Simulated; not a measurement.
## Decaying states in the gap of AgI

Aim: the decay constants that govern tunnelling through AgI.

Method: PBE DFT, plane waves, PAW files, in the first sound run; inputs show where later runs differ.

### Step 1. Set-up

It takes space group I-4m2 (No. 119, tetragonal). The conventional cell has a = 4.789 Å, b = 4.789 Å, c = 6.390 Å, α = 90.00°, β = 90.00°, γ = 90.00°. Nearest to Ag lie 4 I at 2.88 Å. Nearest to I lie 4 Ag at 2.88 Å. Farther neighbours and most contacts between anions are not listed.

Structure file:

```cif
data_structure
_symmetry_space_group_name_H-M 'P 1'
_symmetry_Int_Tables_number 1
_cell_length_a 4.6556
_cell_length_b 4.6556
_cell_length_c 4.6556
_cell_angle_alpha 118.093
_cell_angle_beta 118.093
_cell_angle_gamma 93.336
_cell_volume 73.28
loop_
_atom_site_label
_atom_site_type_symbol
_atom_site_fract_x
_atom_site_fract_y
_atom_site_fract_z
_atom_site_occupancy
Ag1 Ag 0.25000 0.75000 0.50000 1
I2 I 0.00000 0.00000 0.00000 1
```

### Step 2. The bulk crystal and its band edges

The energy window and the wavevectors of the next steps follow from the band edges, so these are searched first, off the mesh as well.

File input.yaml:

```yaml
crystal:
  lattice:
    - [-2.39458, 2.39458, 3.194773]
    - [2.39458, -2.39458, 3.194773]
    - [2.39458, 2.39458, -3.194773]
  atoms:
    - { symbol: Ag, position: [0.25, 0.75, 0.5] }
    - { symbol: I, position: [0.0, 0.0, 0.0] }
kpoints:
  mp_grid: { grid: [7, 7, 7] }
  band_path: { path: [VBM, CBM], npoints: 30 }
scf:
  occupations: { method: fixed }
hamiltonian:
  xc: pbe
output:
  eigenvalues: true
```

Launch:

```sh
> dft run input.yaml --threads 2 --pin off --max-ram 4096MiB --backend cpu --events-out ev --progress --plain --runs-dir out
```

Numbers of over 12 decimals in the logs are rounded to 6 here.

Log:

```text
Engine: dft, aarch64-unknown-linux-gnu
Pseudopotentials: kind: paw
Pseudopotential: Ag, paw, valence charge 19, recommended cutoff 420 eV (normal), Ag.paw
Pseudopotential: I, paw, valence charge 17, recommended cutoff 420 eV (normal), I.paw
Functional definition: PBE
  parameter kappa = 0.804
  parameter beta = 0.066725
  exchange = pbe_x(kappa = kappa, mu = beta*pi^2/3)
  correlation = pbe_c(beta = beta)
Crystal: 2 atoms, lattice volume = 73.275 Å³
Basis set: ecut = 420 eV, 1415 PW (Γ)
Bands: 22, of which v1, the nominal top of the filled ones, is band 18 counted from 1 (17 counted from 0)
Symmetry: 8 space group operations
Space group: I-4m2 (ITA 119), of the structure as read, at distance tolerance 4.2e-5 Å
k-points: 40 of 343 (time reversal used)
Non-local potential: Ag, projectors of the file, l = 0: 3, l = 1: 2, l = 2: 2, l = 3: 1
Non-local potential: I, projectors of the file, l = 0: 2, l = 1: 2, l = 2: 2, l = 3: 2
PAW form: soft (Blöchl's): semilocal exchange-correlation on the pseudo side does not see the compensation charge
PAW one-centre angular grid: Ag, 590 points (default); XC on 64 Gauss nodes
PAW one-centre angular grid: I, 590 points (default); XC on 64 Gauss nodes
Initial density: superposition of atomic densities (neutral atoms: chi_scale 0, normalization atom), corrected by the library's trained network
Initial wavefunctions: pseudopotential atomic-orbital guess
Functional: x = pbe(κ = 0.804, μ = 0.219515), c = pbe(β = 0.066725)
SCF iter   1: F=—  HF=-15104.003266 eV  |F-HF|=—  |Δ(HF+E_count)|=         —  Δρ=9.21e-4  dr2=1.17e-3  ethr=1.77e-3  ⟨swp⟩=5.3  Hψ=3510  notcnv=0  defer=77
preconditioner: auto → none  [insulator: Δε(μ)=1.284 eV  Ē_g=9.361 eV  n_scr=14 (ndim 8)  ℏωp=18.4 eV  f_vac=0.244  ε∞_Penn≈4.9]
SCF iter   2: F=—  HF=-15104.003304 eV  |F-HF|=—  |Δ(HF+E_count)|=   3.78e-5  Δρ=5.88e-4  dr2=2.27e-4  ethr=3.24e-6  ⟨swp⟩=3.3  Hψ=2038  notcnv=0  defer=79
SCF iter   3: F=—  HF=-15104.003359 eV  |F-HF|=—  |Δ(HF+E_count)|=   5.50e-5  Δρ=2.95e-4  dr2=5.65e-5  ethr=6.30e-7  ⟨swp⟩=2.0  Hψ=1646  notcnv=0  defer=79
SCF iter   4: F=—  HF=-15104.003382 eV  |F-HF|=—  |Δ(HF+E_count)|=   2.28e-5  Δρ=9.28e-5  dr2=3.13e-6  ethr=1.57e-7  ⟨swp⟩=2.0  Hψ=1269  notcnv=0  defer=75
iter 5 did not close the SCF: its close was put off for the readings that it lacked (scf_convergence_deferred on its scf_iter line)
SCF iter   5: F=-15104.003396 eV  HF=-15104.003396 eV  |F-HF|=3.20e-7  |Δ(HF+E_count)|=   1.45e-5  Δρ=1.24e-5  dr2=8.90e-8  ethr=8.69e-9  ⟨swp⟩=2.0  Hψ=1309  notcnv=0  defer=79
SCF iter   6: F=-15104.003397 eV  HF=-15104.003397 eV  |F-HF|=9.68e-9  |Δ(HF+E_count)|=   3.89e-7  Δρ=2.38e-6  dr2=2.68e-9  ethr=2.47e-10  ⟨swp⟩=5.5  Hψ=3742  notcnv=0
SCF 1 converged in 6 iterations: F = -15104.003397 eV  dr2 = 2.68e-9
  greatest PAW one-centre occupation: 1.000 electrons in one spin orbital (limit 2), on the Ag atom at site 0 (counted from 0), in its partial waves of l = 0
NSCF: frozen V_eff on 30 k-points
NSCF: frozen V_eff on 30 k-points
[...]
SCF converged after 6 iterations
Free energy (F): -15104.003397 eV
Harris-Foulkes:  -15104.003397 eV  (|F-HF|=9.68e-9)
Internal energy: -15104.003397 eV  (E = F + TS)
E sigma→0 (E₀):  -15104.003397 eV
Fermi energy:    5.883230 eV
--- Per-component energies (eV) ---
  E_band       = -805.128864
  E_kinetic    = 716.124477
  E_local      = -5652.934445  (includes V_loc(G=0)·N_el)
  E_nonlocal   = -7.927014
  E_hartree    = 2666.512995
  E_xc         = -311.010403
  E_vxc        = -360.840879  (∫ρ·V_xc dr)
  E_paw        = -8721.166348  (= ΣΔE_a)
  E_vpaw       = -832.579304  (= ΣTr[D̂ρ^β])
  E_aug_tail   = 0.000283  (compensation charges beyond the density's cutoff)
  E_ewald      = -3793.602941
  E_smearing   = -0.000000  (= −TS)
  E_closure    = 0.000000  (closes the sum)
  Σ components = -15104.003397   (vs F -15104.003397, Δ=0.00e0)
--- Band table (eV; the first three rows and the last of 40) ---
  k-point 0: bands = [... 14 lower, 3.0669, 5.8000, 5.8000, 5.8832, 7.1733, 11.7108, 11.7108, 11.7798]
  k-point 1: bands = [... 14 lower, 3.0719, 5.0937, 5.4701, 5.6009, 8.1263, 11.0481, 12.1265, 12.3219]
  k-point 2: bands = [... 14 lower, 3.0977, 4.2214, 4.8054, 4.9878, 9.3569, 10.2093, 13.1953, 13.1963]
  k-point 39: bands = [... 14 lower, 3.2292, 3.4196, 4.1374, 4.3229, 9.5499, 10.0002, 13.9714, 14.5121]
```

Run time: 15 s. Hardware: 2 threads of Arm Neoverse N1, shared host; peak memory 0.36 GiB.

Numbers from this step:

* free energy: -15104.0034 eV
* Fermi energy: 5.883 eV
* gap on the k-mesh: 1.290 eV
* gap on path: 1.290 eV, by band count; negative where bands overlap
* direct gap on path: 1.290 eV
* edge places on path: 0, 0 1/A along the path

Levels at VBM (eV): -3.87, -3.87, -3.85, -2.86, -2.82, -0.08, -0.08, 0.00, 1.29, 5.83, 5.83, 5.90.

The searched edges give 1.29 eV, as on the mesh.

### Step 3. Decaying states in the gap, plane (001), k-mesh 7×7×7

This step: PBE DFT, plane waves, PAW files; complex bands by layer matching along the plane's normal.

The same crystal is laid in a cell whose first two vectors span the (001) plane (indices of the standard conventional cell, whose axes can be ordered otherwise than in the bulk input). At fixed energy and wavevector in the plane the solver finds all kz, real and complex. A few wavevectors are listed, (0, 0) and (0.5, 0) in units of the plane's reciprocal vectors; the slowest state needn't be among them.

File input.yaml:

```yaml
crystal:
  lattice:
    - [4.78916, 0.0, 0.0]
    - [0.0, 4.78916, 0.0]
    - [2.39458, 2.39458, 3.194773]
  atoms:
    - { symbol: Ag, position: [0.25, 0.75, 0.5] }
    - { symbol: I, position: [0.0, 0.0, 0.0] }
kpoints:
  mp_grid: { grid: [7, 7, 7] }
scf:
  occupations: { method: fixed }
hamiltonian:
  xc: pbe
output:
  eigenvalues: true
  transmission:
    leads: [[0, 0]]
    kpoints: [[0.0, 0.0], [0.5, 0.0]]
    e_range: [-1.0, 2.29]
    de: 0.05
```

Log:

```text
[...]
Crystal: 2 atoms, lattice volume = 73.275 Å³
Basis set: ecut = 420 eV, 1415 PW (Γ)
Bands: 22, of which v1, the nominal top of the filled ones, is band 18 counted from 1 (17 counted from 0)
Symmetry: 8 space group operations
[...]
k-points: 40 of 343 (time reversal used)
[...]
SCF iter   1: F=—  HF=-15104.003270 eV  |F-HF|=—  |Δ(HF+E_count)|=         —  Δρ=9.20e-4  dr2=1.17e-3  ethr=1.77e-3  ⟨swp⟩=5.3  Hψ=3518  notcnv=0  defer=77
[...]
SCF iter   6: F=-15104.003397 eV  HF=-15104.003397 eV  |F-HF|=9.81e-9  |Δ(HF+E_count)|=   3.95e-7  Δρ=2.46e-6  dr2=2.90e-9  ethr=2.48e-10  ⟨swp⟩=5.5  Hψ=3741  notcnv=0
SCF 1 converged in 6 iterations: F = -15104.003397 eV  dr2 = 2.90e-9
[...]
transmission: 4 of 8 steps passed
transmission: 8 of 8 steps passed
SCF converged after 6 iterations
Free energy (F): -15104.003397 eV
[...]
Internal energy: -15104.003397 eV  (E = F + TS)
E sigma→0 (E₀):  -15104.003397 eV
Fermi energy:    5.883231 eV
[...]
--- Band table (eV; the first three rows and the last of 40) ---
  k-point 0: bands = [... 14 lower, 3.0669, 5.8000, 5.8000, 5.8832, 7.1733, 11.7108, 11.7108, 11.7798]
  k-point 1: bands = [... 14 lower, 3.0449, 5.1819, 5.4847, 5.4847, 8.1792, 10.9690, 12.1529, 12.1529]
  k-point 2: bands = [... 14 lower, 3.0840, 4.3637, 4.8240, 4.8240, 9.3491, 10.0275, 13.3028, 13.3028]
  k-point 39: bands = [... 14 lower, 3.1213, 3.5735, 4.2831, 4.4800, 9.7123, 9.8365, 13.7493, 14.6015]
--- Transmission ---
  basis      : 197 plane waves across, 4 finite elements along
  points     : 2, as listed
  energies   : 66 from -1.000000 to 2.250000 eV about the Fermi level, 0.050000 eV apart; the leads are filled to 0.645040 eV, and channels, transmission and decay are at 0.650000 eV
  crystal 0  : I1Ag1, at the sites [0, 0], period 3.1948 Å: whole cells are its period
    offset         : up to 0.0000 Å between an atom of the period and one for which it stands
    channels       : 0.000000e0 a spin
    conductance    : none, the energies end too early or step too widely for 300 K: set another output.transmission.e_range or a lower de, or, where they end at an eighth of basis.ecutwfc, a higher one
    slowest decay  : 0.1299 /Å at (0.0000, 0.0000)
```

Wall time 42 s (2 threads); peak memory 0.52 GiB; 76 s of CPU time.

Numbers from this step:

| Quantity | Value |
| --- | --- |
| level to which the leads are filled | 0.6450 eV from the Fermi level |
| decay constant at the filling level, zone centre | 0.1299 Å⁻¹ |
| decay constant at the filling level, slowest listed point | 0.1299 Å⁻¹ |

K parallel (0, 0); values up to 1.5 1/Å, a degenerate pair printed once or twice; energies at which all values exceed this have no row. Table of Im kz of the slowest decaying states by energy, zero at the highest filled level on the SCF mesh:

```csv
energy (eV),decay 1 (Å⁻¹),decay 2 (Å⁻¹),decay 3 (Å⁻¹),decay 4 (Å⁻¹)
-1.000,0.858,1.17,1.32,1.44
-0.800,0.862,1.16,1.34,1.43
-0.600,0.864,1.15,1.37,1.43
-0.400,0.865,1.14,1.40,1.43
-0.200,0.865,1.14,1.42,1.42
0.000,0.00149,0.135,0.135,0.863
0.200,0.0984,0.242,0.859,1.11
0.400,0.123,0.307,0.852,1.10
0.600,0.130,0.355,0.842,1.09
0.800,0.124,0.392,0.829,1.08
1.000,0.105,0.422,0.811,1.07
1.200,0.0634,0.446,0.789,1.05
1.400,0.466,0.763,1.04,1.43
1.600,0.482,0.733,1.03,1.44
1.800,0.495,0.700,1.01,1.45
2.000,0.505,0.664,0.998,1.46
2.200,0.512,0.624,0.984,1.47
```

K parallel (0, 0). Re kz of states that move upwards against energy, zero at the highest filled level on the SCF mesh:

```csv
energy (eV),channel 1 (Å⁻¹),channel 2 (Å⁻¹),channel 3 (Å⁻¹)
-1.00,-0.537,-0.537,-0.377
-0.90,-0.496,-0.496,-0.344
-0.80,-0.456,-0.456,-0.312
-0.75,-0.435,-0.435,-0.296
-0.65,-0.394,-0.394,-0.265
-0.55,-0.351,-0.351,-0.234
-0.45,-0.306,-0.306,-0.203
-0.40,-0.282,-0.282,-0.187
-0.30,-0.229,-0.229,-0.155
-0.20,-0.165,-0.165,-0.121
-0.10,-0.0814,-0.0616,-0.0616
-0.05,-0.0561,-,-
0.00,-,-,-
0.05,-,-,-
0.15,-,-,-
0.25,-,-,-
0.30,-,-,-
0.40,-,-,-
0.50,-,-,-
0.60,-,-,-
0.65,-,-,-
0.75,-,-,-
0.85,-,-,-
0.95,-,-,-
1.00,-,-,-
1.10,-,-,-
1.20,-,-,-
1.30,0.0219,-,-
1.35,0.0544,-,-
1.45,0.0916,-,-
1.55,0.120,-,-
1.65,0.145,-,-
1.70,0.157,-,-
1.80,0.179,-,-
1.90,0.201,-,-
2.00,0.221,-,-
2.05,0.232,-,-
2.15,0.252,-,-
2.25,0.272,-,-
```

K parallel (0.5, 0); values up to 1.5 1/Å, a degenerate pair printed once or twice; energies at which all values exceed this have no row. Table of Im kz of the slowest decaying states by energy, zero at the highest filled level on the SCF mesh:

```csv
energy (eV),decay 1 (Å⁻¹),decay 2 (Å⁻¹),decay 3 (Å⁻¹),decay 4 (Å⁻¹)
-1.000,0.724,1.06,1.15,1.48
-0.800,0.626,1.12,1.37,-
-0.600,0.0618,1.04,1.12,-
-0.400,0.171,0.916,1.13,1.31
-0.200,0.224,0.870,1.14,1.43
0.000,0.259,0.854,1.14,1.48
0.200,0.283,0.844,1.15,-
0.400,0.300,0.837,1.16,-
0.600,0.312,0.830,1.17,-
0.800,0.318,0.823,1.18,-
1.000,0.319,0.815,1.10,1.27
1.200,0.317,0.807,1.01,1.38
1.400,0.310,0.798,0.951,1.44
1.600,0.298,0.788,0.906,1.46
1.800,0.282,0.778,0.867,1.47
2.000,0.259,0.766,0.831,1.47
2.200,0.229,0.754,0.798,1.46
```

At the listed wavevectors the last open channel is at -0.05 eV and the next at +1.30 eV on the grid. At +0.65 eV, the grid energy nearest the filling level (the middle of the gap on the SCF mesh), the slowest state at the listed wavevectors decays with κ = 0.130 Å⁻¹, its amplitude falling by e over 7.7 Å. Through 1 nm of this crystal that state's transmission falls by exp(−2 × 0.130 Å⁻¹ × 10 Å) = 0.074.

### Step 4. Decay over the two-dimensional zone

The listed points could miss the slowest state, so one energy near mid-gap is solved on a mesh of 16×16.

input.yaml, the sections that differ from step 3:

```yaml
output:
  eigenvalues: true
  transmission: { leads: [[0, 0]], kmesh: [16, 16], e_range: [0.65, 0.66], de: 0.05 }
# crystal, kpoints, scf, hamiltonian: as in step 3
```

Log:

```text
[...]
Crystal: 2 atoms, lattice volume = 73.275 Å³
Basis set: ecut = 420 eV, 1415 PW (Γ)
Bands: 22, of which v1, the nominal top of the filled ones, is band 18 counted from 1 (17 counted from 0)
Symmetry: 8 space group operations
[...]
k-points: 40 of 343 (time reversal used)
[...]
SCF iter   1: F=—  HF=-15104.003270 eV  |F-HF|=—  |Δ(HF+E_count)|=         —  Δρ=9.20e-4  dr2=1.17e-3  ethr=1.77e-3  ⟨swp⟩=5.3  Hψ=3518  notcnv=0  defer=77
[...]
SCF iter   6: F=-15104.003397 eV  HF=-15104.003397 eV  |F-HF|=9.81e-9  |Δ(HF+E_count)|=   3.95e-7  Δρ=2.46e-6  dr2=2.90e-9  ethr=2.48e-10  ⟨swp⟩=5.5  Hψ=3741  notcnv=0
SCF 1 converged in 6 iterations: F = -15104.003397 eV  dr2 = 2.90e-9
[...]
transmission: 48 of 324 steps passed
transmission: 80 of 324 steps passed
[...]
transmission: 324 of 324 steps passed
SCF converged after 6 iterations
Free energy (F): -15104.003397 eV
[...]
Internal energy: -15104.003397 eV  (E = F + TS)
E sigma→0 (E₀):  -15104.003397 eV
Fermi energy:    5.883231 eV
[...]
--- Band table (eV; the first three rows and the last of 40) ---
  k-point 0: bands = [... 14 lower, 3.0669, 5.8000, 5.8000, 5.8832, 7.1733, 11.7108, 11.7108, 11.7798]
  k-point 1: bands = [... 14 lower, 3.0449, 5.1819, 5.4847, 5.4847, 8.1792, 10.9690, 12.1529, 12.1529]
  k-point 2: bands = [... 14 lower, 3.0840, 4.3637, 4.8240, 4.8240, 9.3491, 10.0275, 13.3028, 13.3028]
  k-point 39: bands = [... 14 lower, 3.1213, 3.5735, 4.2831, 4.4800, 9.7123, 9.8365, 13.7493, 14.6015]
--- Transmission ---
  basis      : 197 plane waves across, 4 finite elements along
  points     : 81, standing for a mesh of 16 x 16
  energies   : 1 from 0.650000 to 0.650000 eV about the Fermi level; the leads are filled to 0.645040 eV, and channels, transmission and decay are at 0.650000 eV
  crystal 0  : I1Ag1, at the sites [0, 0], period 3.1948 Å: whole cells are its period
[...]
channels       : 0.000000e0 a spin
    conductance    : none, crystal 0 has no channel at the energies, or these end too early or step too widely for 300 K: set another output.transmission.e_range or a lower de, or, where they end at an eighth of basis.ecutwfc, a higher one
    slowest decay  : 0.1299 /Å at (0.0000, 0.0000)
```

Wall time 1.9 min (2 threads); peak memory 0.5 GiB.

Numbers from this step:

```
least decay constant on the mesh : 0.1299 Å⁻¹
```

Slowest decay constant (1/Å; 0 where a channel is open) over k1 and k2. At 0.6500 eV from the Fermi level.

Ten even steps from '_' (0.130) to '@' (0.511):
```
@@%%@@@@@@@@**++==++**@@@@@@@@%%
@@@@##%%@@%%**++==++**%%@@%%##@@
@@@@%%######**======**######%%@@
@@@@@@##**##++======++##**##@@@@
@@@@%%####**++==--==++**####%%@@
##******++++==------==++++******
++++++======--::__::--======++++
==========----______----========
++++++======--::__::--======++++
##******++++==------==++++******
@@@@%%####**++==--==++**####%%@@
@@@@@@##**##++======++##**##@@@@
@@@@%%######**======**######%%@@
@@@@##%%@@%%**++==++**%%@@%%##@@
@@%%@@@@@@@@**++==++**@@@@@@@@%%
%%@@@@@@@@@@##++==++##@@@@@@@@@@
```
Columns: k1 (b1) from -0.5 to 0.438; rows upwards: k2 (b2) from -0.5 to 0.438.

The least value on the mesh is 0.130 Å⁻¹ at +0.65 eV. At that energy the listed points give about 0.130 Å⁻¹ by interpolation, so the mesh holds no clearly slower state.

(Continued in part 2 of 2.)

[Logs are printed without paths, hosts, clocks, repeated set-up lines and the standing remarks that a program may print on its own settings, such as how far it seeks lower states.]

[Hosts, paths, dates, database ids (printed as entryN), source tags and the programs' standing remarks are cut or masked in the printed files.]
